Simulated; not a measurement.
**EuAl2Ga2: Hubbard U from linear response**

Aim: a Hubbard U for Eu in EuAl2Ga2 from linear response, and how it converges.

Program: an electronic-structure code. Level of theory: functionals named at each step; plane waves, U on orthogonalised atomic orbitals unless named otherwise, collinear spin, no spin–orbit coupling. Results are calculated unless marked as measured.

## Step 1: The starting structure

The structure is tetragonal, space group I4/mmm (No. 139). The conventional cell has a = 4.272 Å, b = 4.272 Å, c = 10.961 Å, α = 90.00°, β = 90.00°, γ = 90.00°. Nearest to Eu lie 8 Ga at 3.27 Å and 8 Al at 3.47 Å. Nearest to Al lie 4 Ga at 2.60 Å and 4 Al at 3.02 Å and 4 Eu at 3.47 Å. Nearest to Ga lie 1 Ga at 2.50 Å and 4 Al at 2.60 Å and 4 Eu at 3.27 Å. Farther neighbours are not listed.

The cell comes from a database of computed structures, and need not be the one that the compound takes in experiment.

## Step 2: The magnetic state

The response depends on the magnetic state, so a state is chosen first, with a typed U.

2 starts were run under PBE with U = 6.12 eV on Eu f, ortho-atomic projectors; the lowest per atom is taken, and its run is shown. Energies are taken at zero occupation width.

Input file input.yaml:

```yaml
crystal:
  lattice:
    - [-2.136152074, 2.136152074, 5.480605518]
    - [2.136152074, -2.136152074, 5.480605518]
    - [2.136152074, 2.136152074, -5.480605518]
  atoms:
    - { symbol: Eu, position: [0.0, 0.0, 0.0], spin: 7.0 }
    - { symbol: Al, position: [0.75, 0.25, 0.5] }
    - { symbol: Al, position: [0.25, 0.75, 0.5] }
    - { symbol: Ga, position: [0.61412168, 0.61412168, 0.0] }
    - { symbol: Ga, position: [0.38587832, 0.38587832, 0.0] }
magnetization:
  spin_polarized: true
kpoints:
  mp_grid: { grid: [10, 10, 10] }
hamiltonian:
  xc: pbe
  hubbard:
    sites: [{ species: Eu, l: f, u_eff: 6.12 }]
    projectors: ortho-atomic
scf:
  occupations: { method: fermi_dirac, width: 0.1 }
output:
  eigenvalues: true
```

Command:

```bash
$ dft run input.yaml --threads 4 --pin off --max-ram 8192MiB --backend cpu --events-out ev --progress --plain --runs-dir out
```

Numbers of over 12 decimals in the logs are rounded to 6 here.

What it wrote:

```text
basis.fft_grid_basis auto: the FFT boxes are laid along the combinations [[1, 0, 1], [0, 1, 1], [0, 0, 1]] of the cell's own vectors, 4.272, 4.272 and 6.258 Å long. The dense box has 30×30×45 points. Along the cell's own vectors, as sized, it would have 45×45×45, 2.25 times as many. Of the 16 symmetry operations that the crystal satisfies within crystal.symmetry.tolerance (time reversal apart; of a slab, those that k [...]
Engine: dft, aarch64-unknown-linux-gnu
Pseudopotentials: kind: paw
Pseudopotential: Eu, paw, valence charge 17, recommended cutoff 420 eV (normal), Eu.paw
Pseudopotential: Al, paw, valence charge 3, recommended cutoff 420 eV (normal), Al.paw
Pseudopotential: Ga, paw, valence charge 13, recommended cutoff 420 eV (normal), Ga.paw
Functional definition: PBE
  parameter kappa = 0.804
  parameter beta = 0.066725
  exchange = pbe_x(kappa = kappa, mu = beta*pi^2/3)
  correlation = pbe_c(beta = beta)
Crystal: 5 atoms, lattice volume = 100.035 Å³
Basis set: ecut = 420 eV, 1971 PW (Γ), FFT grids on a1+a3, a2+a3, a3
Bands: 38, of which v1, the nominal top of the filled ones, is band 25 counted from 1 (24 counted from 0)
Symmetry: 16 space group operations
Space group: I4/mmm (ITA 139), of the structure as read, at distance tolerance 4.6e-5 Å
Magnetic group: BNS 139.531 (UNI 1191), of the structure as read, at distance tolerance 4.6e-5 Å
k-points: 102 of 1000
Non-local potential: Eu, projectors of the file, l = 0: 3, l = 1: 2, l = 2: 2, l = 3: 3
Non-local potential: Al, projectors of the file, l = 0: 2, l = 1: 2, l = 2: 1
[...]
Magnetization: 7.0902 μB (28.0451 up, 20.9549 down)
Absolute magnetization: 7.2511 μB (∫|ρ↑−ρ↓|, with the PAW one-centre terms)
Spin contamination: 0.0649 ħ² per cell (⟨S²⟩ above its minimum at these occupations)
Per-site moments (μB) at R_I (Å): [(6.933775, 1.348760), (-0.012183, 1.074199), (-0.012183, 1.074199), (-0.00936187, 1.032002), (-0.00936187, 1.032002)]
Free energy (F): -17409.247869 eV
Harris-Foulkes:  -17409.247869 eV  (|F-HF|=2.17e-8)
Internal energy: -17409.194386 eV  (E = F + TS)
E sigma→0 (E₀):  -17409.221127 eV
Entropy (-TS):   -0.053483 eV (-10.697 meV/atom)
Fermi energy:    10.329920 eV
--- Per-component energies (eV) ---
  E_band       = -55.263884
  E_kinetic    = 630.400373
  E_local      = -6232.242803  (includes V_loc(G=0)·N_el)
  E_nonlocal   = 1343.343108
  E_hartree    = 2824.241639
  E_xc         = -397.017965
  E_vxc        = -379.647760  (∫ρ·V_xc dr)
  E_hubbard    = 0.231633  (on-site DFT+U / exact-exchange correction)
  E_vhub       = -20.776842  (the Hubbard potential's part of the band-sum identity)
  E_paw        = -11296.978853  (= ΣΔE_a)
  E_vpaw       = -1044.814290  (= ΣTr[D̂ρ^β])
  E_aug_tail   = -0.000225  (compensation charges beyond the density's cutoff)
  E_ewald      = -4281.171291
  E_smearing   = -0.053483  (= −TS)
  E_closure    = -0.000000  (closes the sum)
  Σ components = -17409.247869   (vs F -17409.247869, Δ=0.00e0)
--- Band table (eV; the first three rows and the last of 204) ---
  k-point 0 ↑: bands = [... 21 lower, 8.1226, 8.2111, 8.2111, 8.2388, 8.2606, 9.8787, 9.8957, 10.8325, ... 9 higher]
  k-point 1 ↑: bands = [... 21 lower, 8.1930, 8.2060, 8.2144, 8.2408, 8.2922, 9.2971, 9.8542, 10.8199, ... 9 higher]
  k-point 2 ↑: bands = [... 21 lower, 8.1938, 8.2247, 8.2276, 8.2396, 8.2954, 8.6260, 8.7237, 12.2558, ... 9 higher]
  k-point 101 ↓: bands = [... 21 lower, 11.2125, 11.2125, 11.4758, 13.0935, 13.4840, 14.6146, 14.6146, 14.6864, ... 9 higher]
Occupation matrices written to <dir>
[key lines of the parts left out:]
SCF converged after 14 iterations (8 of them in the search for the orbital order of the open f shells)
```

Run time: 24 s. Hardware: 4 threads of Arm Neoverse V2, shared host; peak memory 0.91 GiB; 91 s of CPU time.

```csv
start,atoms,final state,energy (meV an atom)
parallel +,5,ferromagnetic,0.0
"compensated q=(1/2,1/2,1/2) +−",10,antiferromagnetic,0.1
```

Spin moment in the sphere by atom:

```csv
atom,spin moment in the sphere (μB)
Eu1,6.93
Al2,-0.01
Al3,-0.01
Ga4,-0.01
Ga5,-0.01
```

Spin density of the compensated q=(1/2,1/2,1/2) +− start:

Spin density in the bc plane at fractional x = 0.000, with atoms of Eu and Al and Ga within 0.2 Å of it.

Ten even steps from '0' (0 e/Å³) to '9' (15 e/Å³), each cell a mean:
```
6200000000000000000000000000004
1000000000000000000000000000000
0000000000000000000000000000000
0000000000000000000000000000000
0000000000000000000000000000000
0000000000000000000000000000000
0000000000000000000000000000000
0000000000000000000000000000000
0000000000000000000000000000000
0000000000000000000000000000000
3100000000000000000000000000002
9300000000000000000000000000016
```
Columns run along b (11.0 Å), rows up along c (4.3 Å). Atoms in or near the plane, at fractional coordinates: Eu at (0.00, 0.00), Al at (0.25, 0.50), Al at (0.75, 0.50), Ga at (0.61, 0.00), Ga at (0.39, 0.00).

## Step 3: PBE

A run without U, to see what the plain functional makes of this start.

input.yaml, the sections that differ from step 2:

```yaml
crystal:
  lattice:
    - [-2.136152074, 2.136152074, 5.480605518]
    - [2.136152074, -2.136152074, 5.480605518]
    - [2.136152074, 2.136152074, -5.480605518]
  atoms:
    - { symbol: Eu, position: [0.0, 0.0, 0.0], spin: 7.6 }
    - { symbol: Al, position: [0.75, 0.25, 0.5] }
    - { symbol: Al, position: [0.25, 0.75, 0.5] }
    - { symbol: Ga, position: [0.61412168, 0.61412168, 0.0] }
    - { symbol: Ga, position: [0.38587832, 0.38587832, 0.0] }
hamiltonian:
  xc: pbe
# magnetization, kpoints, scf, output: as in step 2
```

What it wrote:

```text
Warning: where an SCF of this run starts from atoms to list the orders of its open shells, Eu (site 0, from 0) starts with 6.32 μB on its 4f shell and 0.68 μB on its 5d shell, in the place of the 7.60 μB that the deck gives it: its open shells can hold no more by Hund's first rule. To start from spheres of the given moment, type scf.initial_density.shell_occupations: []
[...]
Crystal: 5 atoms, lattice volume = 100.035 Å³
Basis set: ecut = 420 eV, 1971 PW (Γ), FFT grids on a1+a3, a2+a3, a3
Bands: 34, of which v1, the nominal top of the filled ones, is band 25 counted from 1 (24 counted from 0)
Symmetry: 16 space group operations
[...]
k-points: 102 of 1000
[...]
Starting moments: Σ|m| = 7.6 μB on 1 of 5 sites
[...]
SCF iter  11: F=-17409.689996 eV  HF=-17409.689996 eV  |F-HF|=3.42e-9  |Δ(HF+E_count)|=   1.73e-8  Δρ=1.99e-6 (↑1.99e-6 ↓9.30e-7)  dr2=5.87e-9  dr2_m=7.96e-10  M=6.962 μB ∫|m|=7.118 μB  ethr=1.64e-10  ⟨swp⟩=4.1  Hψ=25194  notcnv=0
SCF 1 converged in 11 iterations: F = -17409.689996 eV  dr2 = 5.87e-9
[...]
SCF converged after 11 iterations
Magnetization: 6.9620 μB (27.9810 up, 21.0190 down)
Absolute magnetization: 7.1195 μB (∫|ρ↑−ρ↓|, with the PAW one-centre terms)
[...]
Per-site moments (μB) at R_I (Å): [(6.757605, 1.348760), (-0.010816, 1.074199), (-0.010816, 1.074199), (-0.00752683, 1.032002), (-0.00752683, 1.032002)]
Free energy (F): -17409.689996 eV
[...]
Internal energy: -17409.601594 eV  (E = F + TS)
E sigma→0 (E₀):  -17409.645795 eV
Entropy (-TS):   -0.088402 eV (-17.680 meV/atom)
Fermi energy:    10.398423 eV
[...]
--- Band table (eV; the first three rows and the last of 204) ---
  k-point 0 ↑: bands = [... 21 lower, 9.6490, 9.7817, 9.8564, 9.8564, 9.8733, 9.8881, 10.3122, 10.8385, ... 5 higher]
  k-point 1 ↑: bands = [... 21 lower, 9.7053, 9.8076, 9.8551, 9.8666, 9.8730, 9.8919, 10.2377, 10.9394, ... 5 higher]
  k-point 2 ↑: bands = [... 21 lower, 9.8246, 9.8407, 9.8454, 9.8590, 9.8612, 9.8997, 9.9513, 12.1632, ... 5 higher]
  k-point 101 ↓: bands = [... 21 lower, 11.1731, 11.1731, 11.4202, 12.7802, 13.3616, 13.7902, 13.7902, 14.3542, ... 5 higher]
```

It took 12 s on 4 threads; peak memory 0.78 GiB.

This step gave:

```
magnetization  : 6.962 μB
final state    : ferromagnetic
largest moment : 6.758 μB
```

## Step 4: PBE, one cell

The cheapest recipe shifts the site in the one cell.

input.yaml, as its differences from that of step 3:

```diff
@@ -14,5 +14,8 @@
 kpoints:
-  mp_grid: { grid: [10, 10, 10] }
+  mp_grid: { grid: [9, 9, 9] }
 hamiltonian:
   xc: pbe
+  hubbard:
+    sites: [{ species: Eu, l: f, u_eff: linear-response }]
+    projectors: ortho-atomic
 scf:
```

What it wrote:

```text
[...]
davidson cushion auto → off  (block headroom 5 ≥ Hubbard manifold empty extent 4; pin scf.eigensolver.cushion to override)
LR-U cycle 1: input U_eff = [0.000] eV
Crystal: 5 atoms, lattice volume = 100.035 Å³
Basis set: ecut = 420 eV, 1971 PW (Γ), FFT grids on a1+a3, a2+a3, a3
Bands: 34, of which v1, the nominal top of the filled ones, is band 25 counted from 1 (24 counted from 0)
Symmetry: 16 space group operations
[...]
k-points: 75 of 729
[...]
Starting moments: Σ|m| = 7.6 μB on 1 of 5 sites
[...]
SCF iter   7: F=—  HF=-17409.349471 eV  |F-HF|=—  |Δ(HF+E_count)|=   4.58e-1  Δρ=1.90e-3 (↑1.16e-3 ↓1.90e-3)  dr2=3.91e-3  dr2_m=1.24e-3  M=6.958 μB ∫|m|=7.120 μB  β_m=0.30  ethr=8.53e-6  ⟨swp⟩=2.7  Hψ=22432  notcnv=0  defer=4
[...]
spin-set hold released at iteration 7 (site moments contracting): the magnetisation degrees of freedom join the quasi-Newton model from the next iteration; the mixer history was flushed
SCF iter   8: F=—  HF=-17409.522910 eV  |F-HF|=—  |Δ(HF+E_count)|=   1.73e-1  Δρ=1.85e-3 (↑1.29e-3 ↓1.85e-3)  dr2=5.40e-4  dr2_m=2.16e-3  M=6.951 μB ∫|m|=7.112 μB  β_m=0.60  ethr=7.98e-6  ⟨swp⟩=3.4  Hψ=10816  notcnv=0
[...]
SCF iter  21: F=-17409.690401 eV  HF=-17409.690401 eV  |F-HF|=3.64e-12  |Δ(HF+E_count)|=  1.09e-11  Δρ=4.08e-8 (↑4.08e-8 ↓2.79e-8)  dr2=1.18e-12  dr2_m=4.18e-13  M=6.960 μB ∫|m|=7.120 μB  ethr=1.00e-12  ⟨swp⟩=2.0  Hψ=8941  notcnv=0
SCF 1 converged in 21 iterations: F = -17409.690401 eV  dr2 = 1.18e-12
[...]
Starting moments: Σ|m| = 7.6 μB on 1 of 5 sites; this step starts from the density that it was given
[...]
eigensolver tolerance schedule: the retry pair's looser diagonalisation over-reported the residual by 0.28 of it (diagonalisation noise at 0.30 of the residual, at the tolerance the schedule requests for it); recorded, not acted on — ethr = c·dr2/N_el stays at c = 1.0e-1
[...]
SCF 2 converged in 12 iterations: F = -17409.605747 eV  dr2 = 3.96e-12
LR-U cycle 1: largest |computed − input| of the U and V asked for = 6.8309 eV
LR-U result after 1 cycle(s), on one cell, whose images are shifted too, at d_alpha = 0.0125 eV:
  orbit [0]: n₀ = 6.7730, χ₀ = -0.5657 eV⁻¹, χ = -0.1163 eV⁻¹, U = 6.831 eV (written back: yes)
Signs of the perturbation — each orbit's converged response is one sign's alone; on orbit [0], the minus sign is not solved: the plus sign's trace and free energy read its response alike
[...]
spin-set hold released at iteration 12 (settled: charge residual and site-moment steps within their bounds): the magnetisation degrees of freedom join the quasi-Newton model from the next iteration; the mixer history was flushed
[...]
SCF 3 converged in 18 iterations: F = -17409.222833 eV  dr2 = 1.33e-9
[...]
SCF converged after 18 iterations
an eigenvalue changed by more than its tolerance at an iteration that met the thresholds in force, so the SCF went on 1 time: the last check found none over its tolerance
Magnetization: 7.0952 μB (28.0476 up, 20.9524 down)
Absolute magnetization: 7.2561 μB (∫|ρ↑−ρ↓|, with the PAW one-centre terms)
[...]
Per-site moments (μB) at R_I (Å): [(6.942442, 1.348760), (-0.012415, 1.074199), (-0.012415, 1.074199), (-0.00910332, 1.032002), (-0.00910332, 1.032002)]
Free energy (F): -17409.222833 eV
[...]
Internal energy: -17409.169111 eV  (E = F + TS)
E sigma→0 (E₀):  -17409.195972 eV
Entropy (-TS):   -0.053722 eV (-10.744 meV/atom)
Fermi energy:    10.326244 eV
[...]
--- Band table (eV; the first three rows and the last of 150) ---
  k-point 0 ↑: bands = [... 21 lower, 7.8981, 7.9324, 7.9324, 7.9646, 7.9773, 9.8512, 9.9009, 10.8255, ... 5 higher]
  k-point 1 ↑: bands = [... 21 lower, 7.9266, 7.9378, 7.9476, 7.9687, 8.0574, 9.2082, 9.6817, 10.9895, ... 5 higher]
  k-point 2 ↑: bands = [... 21 lower, 7.9166, 7.9570, 7.9574, 7.9721, 8.0430, 8.4642, 8.4908, 11.9760, ... 5 higher]
  k-point 74 ↓: bands = [... 21 lower, 10.6420, 11.2912, 11.8627, 13.0607, 13.7024, 13.7055, 14.0565, 14.3627, ... 5 higher]
Occupation matrices written to <dir>
```

Elapsed: 37 s, on 4 threads; peak memory 0.91 GiB.

Bare and screened response, and U:

```csv
site,electrons,χ₀ (1/eV),χ (1/eV),U (eV)
Eu1,6.773,-0.5657,-0.1163,6.83
```

For Eu1 the on-site elements alone give 1/χ₀ − 1/χ = 6.83 eV, the inverses of the full matrices 6.83 eV, and the program reports 6.83 eV. The state, moments and gap printed next belong to the closing SCF at this U.

Read from the output:

* magnetization: 7.095 μB
* final state: ferromagnetic
* largest moment: 6.942 μB

U on Eu is 6.83 eV. All images of the site are shifted together here, so the value is not converged.

## Step 5: PBE, q-mesh 2×2×2

A mesh of wavevectors stands for a supercell in which the shifted site is farther from its images.

input.yaml, as its differences from that of step 4:

```diff
@@ -14,3 +14,3 @@
 kpoints:
-  mp_grid: { grid: [9, 9, 9] }
+  mp_grid: { grid: [10, 10, 10] }
 hamiltonian:
@@ -20,2 +20,3 @@
     projectors: ortho-atomic
+    lr: { qmesh: [2, 2, 2] }
 scf:
```

What it wrote:

```text
[...]
LR-U cycle 1: input U_eff = [0.000] eV
Crystal: 5 atoms, lattice volume = 100.035 Å³
Basis set: ecut = 420 eV, 1971 PW (Γ), FFT grids on a1+a3, a2+a3, a3
Bands: 34, of which v1, the nominal top of the filled ones, is band 25 counted from 1 (24 counted from 0)
Symmetry: 16 space group operations
[...]
k-points: 102 of 1000
[...]
Starting moments: Σ|m| = 7.6 μB on 1 of 5 sites
[...]
SCF iter  21: F=-17409.689996 eV  HF=-17409.689996 eV  |F-HF|=1.09e-11  |Δ(HF+E_count)|=  7.28e-12  Δρ=7.55e-8 (↑7.55e-8 ↓3.36e-8)  dr2=9.37e-12  dr2_m=8.27e-13  M=6.962 μB ∫|m|=7.118 μB  ethr=1.00e-12  ⟨swp⟩=2.0  Hψ=12155  notcnv=0
SCF 1 converged in 21 iterations: F = -17409.689996 eV  dr2 = 9.37e-12
[...]
LR-U reference ψ shed before the perturbed-orbit SCFs — 0.20 GiB of wavefunction and exchange-operator storage released
NSCF: frozen V_eff on 102 k-points
[...]
DFPT response loops at q = (0, -0.5, 0) (fractional): preconditioner auto → Kerker (q_TF=auto, 2.422 Å⁻¹) (partly filled bands, converged f_vac=0.000); β = 1.00, the filter's whole step (`scf.mixing.beta` (0.30) is not read by the response loops under this deck's `scf.mixing.preconditioner`; to damp them name `kerker` or `kerker_dos`, under which they read `scf.mixing.beta`, and type it under 1.00, their step now; both keys bind the ground state too); Broyden in place of MSR1
[...]
LR-U cycle 1: largest |computed − input| of the U and V asked for = 7.3254 eV
LR-U result after 1 cycle(s), on the 2×2×2 q mesh at shift [0, 0, 0]:
[...]
q = [0.0000, 0.0000, 0.0000], weight 0.1250: sites [0] shifted on 102 pairs of k-points with 43 bands, 7 passes, the loops' stops and last bands leave some 5.0e-5 eV⁻¹ in χ
[...]
SCF 2 converged in 17 iterations: F = -17409.206085 eV  dr2 = 3.09e-8
[...]
SCF converged after 17 iterations
Magnetization: 7.0963 μB (28.0482 up, 20.9518 down)
Absolute magnetization: 7.2553 μB (∫|ρ↑−ρ↓|, with the PAW one-centre terms)
[...]
Per-site moments (μB) at R_I (Å): [(6.946596, 1.348760), (-0.012180, 1.074199), (-0.012180, 1.074199), (-0.00931505, 1.032002), (-0.00931505, 1.032002)]
Free energy (F): -17409.206085 eV
[...]
Internal energy: -17409.152981 eV  (E = F + TS)
E sigma→0 (E₀):  -17409.179533 eV
Entropy (-TS):   -0.053103 eV (-10.621 meV/atom)
Fermi energy:    10.326636 eV
[...]
--- Band table (eV; the first three rows and the last of 204) ---
  k-point 0 ↑: bands = [... 21 lower, 7.7340, 7.7704, 7.7756, 7.8966, 7.8966, 9.8334, 9.9058, 10.8190, ... 5 higher]
  k-point 1 ↑: bands = [... 21 lower, 7.7295, 7.7390, 7.7739, 7.7800, 7.9389, 9.2917, 9.8241, 10.8046, ... 5 higher]
  k-point 2 ↑: bands = [... 21 lower, 7.7177, 7.7613, 7.7646, 7.7801, 7.9157, 8.6094, 8.6109, 12.2638, ... 5 higher]
  k-point 101 ↓: bands = [... 21 lower, 11.2151, 11.2151, 11.4798, 13.1090, 13.4919, 14.6415, 14.6415, 14.7083, ... 5 higher]
Occupation matrices written to <dir>
```

Wall time 4.1 min (4 threads); peak memory 3.8 GiB.

Site by site:

```csv
site,electrons,χ₀ (1/eV),χ (1/eV),U (eV)
Eu1,6.773,-0.7441,-0.1153,7.33
```

For Eu1 the on-site elements alone give 1/χ₀ − 1/χ = 7.33 eV, the inverses of the full matrices 7.32 eV, and the program reports 7.33 eV, after an interpolation towards a dense mesh that it makes on unshifted meshes and on single cells of several shells. The state, moments and gap printed next belong to the closing SCF at this U.

This step gave:

* magnetization: 7.096 μB
* final state: ferromagnetic
* largest moment: 6.947 μB

U on Eu is 7.33 eV here against 6.83 eV (+7 %) in the run that differs in the way the response is sampled and in its k-mesh (PBE, one cell), at 6.9 times its CPU time. Only one of the two values carries the program's interpolation, which is part of the difference.

(Continued in part 2 of 2.)

[Logs and program files are shortened in this print: banners, set-up blocks, solver, clock and traceback lines can be left out without a mark of their own.]

[Logs are printed without paths, hosts, clocks, repeated set-up lines and the standing remarks that a program may print on its own settings, such as how far it seeks lower states.]

[Hosts, paths, dates, database ids (printed as entryN), source tags and the programs' standing remarks are cut or masked in the printed files.]

[Where a cell is said to come from a database of computed structures, the database is the Materials Project.]
